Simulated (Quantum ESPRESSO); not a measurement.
# GaP (F-43m): phonons against volume

Aim: how the vibrations of GaP shift with volume, and the expansion that follows.

Measurements to reproduce:
- volume expansion coefficient 15.9 1e-6/K, heat capacity C_P per formula unit 44.2 J/mol/K and bulk modulus 88.7 GPa near room temperature (given in “High-Throughput Prediction of Finite-Temperature Properties using the Quasi-Harmonic Approximation”, 2016, arXiv:1603.06924)

Main program and level: Quantum ESPRESSO 7.5; DFT PBE+D3(BJ), scalar-relativistic, plane waves, GBRV ultrasoft pseudopotentials.

**1. Starting point**

It takes space group F-43m (No. 216, cubic). The conventional cell has a = 5.451 Å, b = 5.451 Å, c = 5.451 Å, α = 90.00°, β = 90.00°, γ = 90.00°. Nearest to Ga lie 4 P at 2.36 Å. Nearest to P lie 4 Ga at 2.36 Å. Farther neighbours are not listed.

Structure file:

```cif
data_structure
_symmetry_space_group_name_H-M 'P 1'
_symmetry_Int_Tables_number 1
_cell_length_a 3.8541
_cell_length_b 3.8541
_cell_length_c 3.8541
_cell_angle_alpha 60.000
_cell_angle_beta 60.000
_cell_angle_gamma 60.000
_cell_volume 40.48
loop_
_atom_site_label
_atom_site_type_symbol
_atom_site_fract_x
_atom_site_fract_y
_atom_site_fract_z
_atom_site_occupancy
Ga1 Ga 0.00000 0.00000 0.00000 1
P2 P 0.25000 0.25000 0.25000 1
```

**2. A first coarse run**

Before spending time, one coarse run tells the gap and the pressure of the starting cell.

The input, probe.in:

```
 &control
    calculation='scf',
    prefix='x',
    outdir='./tmp',
    pseudo_dir='./pseudo',
    tprnfor=.true.,
    tstress=.true.,
    verbosity='high',
 /
 &system
    ibrav=0,
    nat=2,
    ntyp=2,
    ecutwfc=45.0,
    ecutrho=270.0,
    occupations='smearing',
    smearing='gaussian',
    degauss=0.01,
    vdw_corr='grimme-d3',
    dftd3_version=4,
    dftd3_threebody=.false.,
 /
 &electrons
    conv_thr=1.0d-07,
    mixing_beta=0.7,
    electron_maxstep=100,
 /
ATOMIC_SPECIES
 Ga     69.7230  Ga.upf
 P      30.9738  P.upf
CELL_PARAMETERS angstrom
     0.000000000    2.725250000    2.725250000
     2.725250000    0.000000000    2.725250000
     2.725250000    2.725250000    0.000000000
ATOMIC_POSITIONS crystal
 Ga     0.000000000   0.000000000   0.000000000
 P      0.250000000   0.250000000   0.250000000
K_POINTS automatic
 6 6 6 0 0 0
```

Started as:

```sh
> OMP_NUM_THREADS=1 mpirun -n 8 pw.x -nk 8 -in probe.in > probe.out
```

Output:

```text
Program PWSCF v.7.5

     This program is part of the open-source Quantum ESPRESSO suite
     for quantum simulation of materials; please cite
         "P. Giannozzi et al., J. Phys.:Condens. Matter 21 395502 (2009);
         "P. Giannozzi et al., J. Phys.:Condens. Matter 29 465901 (2017);
         "P. Giannozzi et al., J. Chem. Phys. 152 154105 (2020);
     in publications or presentations arising from this work. More details at

     Message from routine setup:
     using ibrav=0 with symmetry is DISCOURAGED, use correct ibrav instead

     G-vector sticks info
     --------------------
     sticks:   dense  smooth     PW     G-vecs:    dense   smooth      PW
     Sum         979     661    199                20395    11113    1917

     Using Slab Decomposition

     bravais-lattice index     =            0
     lattice parameter (alat)  =       7.2832  a.u.
     unit-cell volume          =     273.1780 (a.u.)^3
     number of atoms/cell      =            2
     number of atomic types    =            2
     number of electrons       =        24.00
     number of Kohn-Sham states=           16
     kinetic-energy cutoff     =      45.0000  Ry
     charge density cutoff     =     270.0000  Ry
     scf convergence threshold =      1.0E-07
     mixing beta               =       0.7000
     number of iterations used =            8  plain     mixing
     Exchange-correlation=  SLA  PW   PBX  PBC
                           (   1   4   3   4   0   0   0)

     celldm(1)=   7.283166  celldm(2)=   0.000000  celldm(3)=   0.000000
     celldm(4)=   0.000000  celldm(5)=   0.000000  celldm(6)=   0.000000

     crystal axes: (cart. coord. in units of alat)
               a(1) = (   0.000000   0.707107   0.707107 )
               a(2) = (   0.707107   0.000000   0.707107 )
               a(3) = (   0.707107   0.707107   0.000000 )

     reciprocal axes: (cart. coord. in units 2 pi/alat)
               b(1) = ( -0.707107  0.707107  0.707107 )
               b(2) = (  0.707107 -0.707107  0.707107 )
               b(3) = (  0.707107  0.707107 -0.707107 )

     PseudoPot. # 1 for Ga read from file:
     ./pseudo/Ga.upf
     Pseudo is Ultrasoft + core correction, Zval = 19.0
     Using radial grid of  871 points,  6 beta functions with:
                l(1) =   0
                l(2) =   0
                l(3) =   1
                l(4) =   1
                l(5) =   2
                l(6) =   2
     Q(r) pseudized with  8 coefficients,  rinner =    1.250   1.250   1.250
                                                       1.250   1.250

     PseudoPot. # 2 for P  read from file:
     ./pseudo/P.upf
     Pseudo is Ultrasoft + core correction, Zval =  5.0
     Using radial grid of  903 points,  6 beta functions with:
                l(1) =   0
                l(2) =   0
                l(3) =   1
                l(4) =   1
                l(5) =   2
                l(6) =   2
     Q(r) pseudized with  8 coefficients,  rinner =    1.300   1.300   1.300
                                                       1.300   1.300

     atomic species   valence    mass     pseudopotential
     Ga               19.00    69.72300     Ga( 1.00)
     P                 5.00    30.97380     P ( 1.00)

     24 Sym. Ops. (no inversion) found

                                    s                        frac. trans.

      isym =  1     identity

 cryst.   s( 1) = (     1          0          0      )
                  (     0          1          0      )
                  (     0          0          1      )

 cart.    s( 1) = (  1.0000000 -0.0000000  0.0000000 )
                  ( -0.0000000  1.0000000  0.0000000 )
                  ( -0.0000000  0.0000000  1.0000000 )

      isym =  2     180 deg rotation - cart. axis [0,0,1]

 cryst.   s( 2) = (     0          1         -1      )
                  (     1          0         -1      )
                  (     0          0         -1      )

 cart.    s( 2) = ( -1.0000000  0.0000000  0.0000000 )
                  (  0.0000000 -1.0000000  0.0000000 )
                  (  0.0000000 -0.0000000  1.0000000 )

      isym =  3     180 deg rotation - cart. axis [0,1,0]

 cryst.   s( 3) = (     0         -1          1      )
                  (     0         -1          0      )
                  (     1         -1          0      )

 cart.    s( 3) = ( -1.0000000 -0.0000000 -0.0000000 )
                  (  0.0000000  1.0000000 -0.0000000 )
                  (  0.0000000  0.0000000 -1.0000000 )

      isym =  4     180 deg rotation - cart. axis [1,0,0]

 cryst.   s( 4) = (    -1          0          0      )
                  (    -1          0          1      )
                  (    -1          1          0      )

 cart.    s( 4) = (  1.0000000  0.0000000 -0.0000000 )
                  ( -0.0000000 -1.0000000 -0.0000000 )
                  ( -0.0000000 -0.0000000 -1.0000000 )

      isym =  5     120 deg rotation - cart. axis [-1,-1,-1]

 cryst.   s( 5) = (     0          0          1      )
[...]
cart.    s( 5) = (  0.0000000  1.0000000 -0.0000000 )
[...]
isym =  6     120 deg rotation - cart. axis [-1,1,1]

 cryst.   s( 6) = (     1         -1          0      )
[...]
cart.    s( 6) = ( -0.0000000 -1.0000000 -0.0000000 )
[...]
isym =  7     120 deg rotation - cart. axis [1,1,-1]

 cryst.   s( 7) = (    -1          1          0      )
[...]
cart.    s( 7) = ( -0.0000000  1.0000000  0.0000000 )
[...]
isym =  8     120 deg rotation - cart. axis [1,-1,1]

 cryst.   s( 8) = (     0          0         -1      )
[...]
cart.    s( 8) = (  0.0000000 -1.0000000  0.0000000 )
[...]
isym =  9     120 deg rotation - cart. axis [1,1,1]

 cryst.   s( 9) = (     0          1          0      )
[...]
cart.    s( 9) = ( -0.0000000  0.0000000  1.0000000 )
[...]
isym = 10     120 deg rotation - cart. axis [-1,1,-1]

 cryst.   s(10) = (    -1          0          1      )
[...]
cart.    s(10) = (  0.0000000 -0.0000000  1.0000000 )
[...]
isym = 11     120 deg rotation - cart. axis [1,-1,-1]

 cryst.   s(11) = (     1          0         -1      )
[...]
cart.    s(11) = (  0.0000000  0.0000000 -1.0000000 )
[...]
isym = 12     120 deg rotation - cart. axis [-1,-1,1]

 cryst.   s(12) = (     0         -1          0      )
[...]
k = 0.2357 0.2357-0.2357 (  1399 PWs)   bands (ev):

   -86.3002 -86.3002 -86.3001  -6.8189  -6.7325  -6.7325  -6.6490  -6.6490
    -3.4588   2.5233   6.8236   6.8236   9.6281  12.5418  12.5418  15.3268

     occupation numbers
     1.0000   1.0000   1.0000   1.0000   1.0000   1.0000   1.0000   1.0000
     1.0000   1.0000   1.0000   1.0000   0.0000   0.0000   0.0000   0.0000

          k =-0.3536-0.3536 0.3536 (  1404 PWs)   bands (ev):

   -86.3004 -86.3002 -86.3002  -6.8377  -6.7281  -6.7281  -6.6452  -6.6452
    -2.6934   1.0960   6.6119   6.6119   9.4018  12.4462  12.4462  16.0116

     occupation numbers
     1.0000   1.0000   1.0000   1.0000   1.0000   1.0000   1.0000   1.0000
     1.0000   1.0000   1.0000   1.0000   0.0000   0.0000   0.0000   0.0000

          k = 0.2357 0.0000-0.0000 (  1383 PWs)   bands (ev):

[...]
occupation numbers
[...]
k = 0.3536 0.1179-0.1179 (  1384 PWs)   bands (ev):

[...]
occupation numbers
[...]
k =-0.2357-0.4714 0.4714 (  1398 PWs)   bands (ev):

[...]
occupation numbers
[...]
k =-0.1179-0.3536 0.3536 (  1398 PWs)   bands (ev):

[...]
occupation numbers
[...]
k = 0.0000-0.2357 0.2357 (  1380 PWs)   bands (ev):

[...]
occupation numbers
[...]
k = 0.4714 0.0000-0.0000 (  1379 PWs)   bands (ev):

[...]
occupation numbers
[...]
k =-0.1179-0.5893 0.5893 (  1386 PWs)   bands (ev):

[...]
occupation numbers
[...]
k =-0.0000-0.4714 0.4714 (  1386 PWs)   bands (ev):

[...]
occupation numbers
[...]
k =-0.7071 0.0000 0.0000 (  1362 PWs)   bands (ev):

[...]
occupation numbers
[...]
k =-0.2357-0.4714 0.7071 (  1392 PWs)   bands (ev):

[...]
occupation numbers
[...]
k =-0.1179-0.3536 0.5893 (  1400 PWs)   bands (ev):

   -86.3003 -86.3002 -86.3000  -6.8491  -6.7181  -6.7003  -6.6636  -6.6450
    -2.0274   1.3324   4.0439   5.2582  11.6385  12.2856  14.0732  15.5560

     occupation numbers
     1.0000   1.0000   1.0000   1.0000   1.0000   1.0000   1.0000   1.0000
     1.0000   1.0000   1.0000   1.0000   0.0000   0.0000   0.0000   0.0000

          k =-0.7071 0.2357 0.0000 (  1396 PWs)   bands (ev):

   -86.3002 -86.3001 -86.3000  -6.8600  -6.7066  -6.6924  -6.6734  -6.6394
    -1.7224   1.1205   4.3565   4.4689  11.2086  11.3768  15.2801  15.3049

     occupation numbers
     1.0000   1.0000   1.0000   1.0000   1.0000   1.0000   1.0000   1.0000
     1.0000   1.0000   1.0000   1.0000   0.0000   0.0000   0.0000   0.0000

     the Fermi energy is     8.7766 ev

!    total energy              =    -430.96770399 Ry
     estimated scf accuracy    <       0.00000003 Ry
     smearing contrib. (-TS)   =      -0.00000000 Ry
     internal energy E=F+TS    =    -430.96770399 Ry

     The total energy is F=E-TS. E is the sum of the following terms:
     one-electron contribution =    -396.46488502 Ry
     hartree contribution      =     206.66611143 Ry
     xc contribution           =     -54.50750317 Ry
     ewald contribution        =    -186.61490362 Ry
     DFT-D3 Dispersion         =      -0.04652361 Ry

     convergence has been achieved in  10 iterations

     Forces acting on atoms (cartesian axes, Ry/au):

     atom    1 type  1   force =     0.00000000   -0.00000000    0.00000000
     atom    2 type  2   force =     0.00000000   -0.00000000    0.00000000
     The non-local contrib.  to forces
     atom    1 type  1   force =     0.00000000    0.00000000   -0.00000000
     atom    2 type  2   force =     0.00000000   -0.00000000   -0.00000000
     The ionic contribution  to forces
     atom    1 type  1   force =     0.00000000    0.00000000    0.00000000
     atom    2 type  2   force =     0.00000000   -0.00000000    0.00000000
     The local contribution  to forces
     atom    1 type  1   force =     0.00000000    0.00000000   -0.00000000
     atom    2 type  2   force =    -0.00000000   -0.00000000   -0.00000000
     The core correction contribution to forces
     atom    1 type  1   force =     0.00000000   -0.00000000   -0.00000000
     atom    2 type  2   force =    -0.00000000    0.00000000   -0.00000000
     The Hubbard contrib.    to forces
     atom    1 type  1   force =     0.00000000    0.00000000    0.00000000
     atom    2 type  2   force =     0.00000000    0.00000000    0.00000000
     The SCF correction term to forces
     atom    1 type  1   force =    -0.00000000    0.00000000    0.00000000
     atom    2 type  2   force =     0.00000000   -0.00000000   -0.00000000

     DFT-D3 dispersion contribution to forces:
     atom    1 type  1   force =     0.00000000   -0.00000000    0.00000000
     atom    2 type  2   force =    -0.00000000    0.00000000   -0.00000000

     Total force =     0.000000     Total SCF correction =     0.000000

     DFT-D3 dispersion Force =     0.000000

     Computing stress (Cartesian axis) and pressure

          total   stress  (Ry/bohr**3)                   (kbar)     P=      -10.45
  -0.00007103  -0.00000000   0.00000000          -10.45       -0.00        0.00
   0.00000000  -0.00007103  -0.00000000            0.00      -10.45       -0.00
  -0.00000000   0.00000000  -0.00007103           -0.00        0.00      -10.45

     kinetic stress (kbar)   9952.64     -0.00     -0.00
                               -0.00   9952.64      0.00
                                0.00      0.00   9952.64

     local   stress (kbar) -11866.59      0.00      0.00
                                0.00 -11866.59      0.00
                                0.00      0.00 -11866.59

     nonloc. stress (kbar)   6358.57      0.00      0.00
                                0.00   6358.57      0.00
                                0.00      0.00   6358.57

     hartree stress (kbar)  37096.25     -0.00      0.00
                               -0.00  37096.25      0.00
                                0.00      0.00  37096.25

     exc-cor stress (kbar)  -2436.29     -0.00      0.00
                               -0.00  -2436.29      0.00
                                0.00      0.00  -2436.29

     corecor stress (kbar)  -5590.75     -0.00      0.00
                               -0.00  -5590.75     -0.00
                                0.00     -0.00  -5590.75

     ewald   stress (kbar) -33497.09      0.00     -0.00
                                0.00 -33497.09      0.00
                               -0.00      0.00 -33497.09

     hubbard stress (kbar)      0.00      0.00      0.00
                                0.00      0.00      0.00
                                0.00      0.00      0.00

     DFT-D   stress (kbar)    -27.19     -0.00     -0.00
[...]
XDM     stress (kbar)      0.00      0.00      0.00
[...]
dft-nl  stress (kbar)      0.00      0.00      0.00
                                0.00      0.00      0.00
                                0.00      0.00      0.00

     TS-vdW  stress (kbar)      0.00      0.00      0.00
                                0.00      0.00      0.00
                                0.00      0.00      0.00

     MDB     stress (kbar)      0.00      0.00      0.00
                                0.00      0.00      0.00
                                0.00      0.00      0.00

     3D-RISM stress (kbar)      0.00      0.00      0.00
                                0.00      0.00      0.00
                                0.00      0.00      0.00

     Writing all to output data dir ./tmp/x.save/ :
     XML data file, charge density, pseudopotentials, collected wavefunctions

   JOB DONE.
```

Elapsed: 2 s, on 8 MPI ranks of Arm Neoverse V2, shared host; 16 s of CPU time.

This step gave:

```
volume per atom   : 20.24 Å³
pressure          : -1.045 GPa
gap on the k-mesh : 1.655 eV
```

The start is under -1.0 GPa at this level and looks like an insulator or semiconductor on this mesh.

[end of part 1 of 9]

[Logs are printed without paths, hosts, clocks, repeated set-up lines and the standing remarks that a program may print on its own settings, such as how far it seeks lower states.]

[Hosts, paths, dates, database ids (printed as entryN), source tags and the programs' standing remarks are cut or masked in the printed files.]

[A step with changed settings may run another functional than the one named; its input shows which.]

[Of the runs on displaced cells, only some may be shown.]
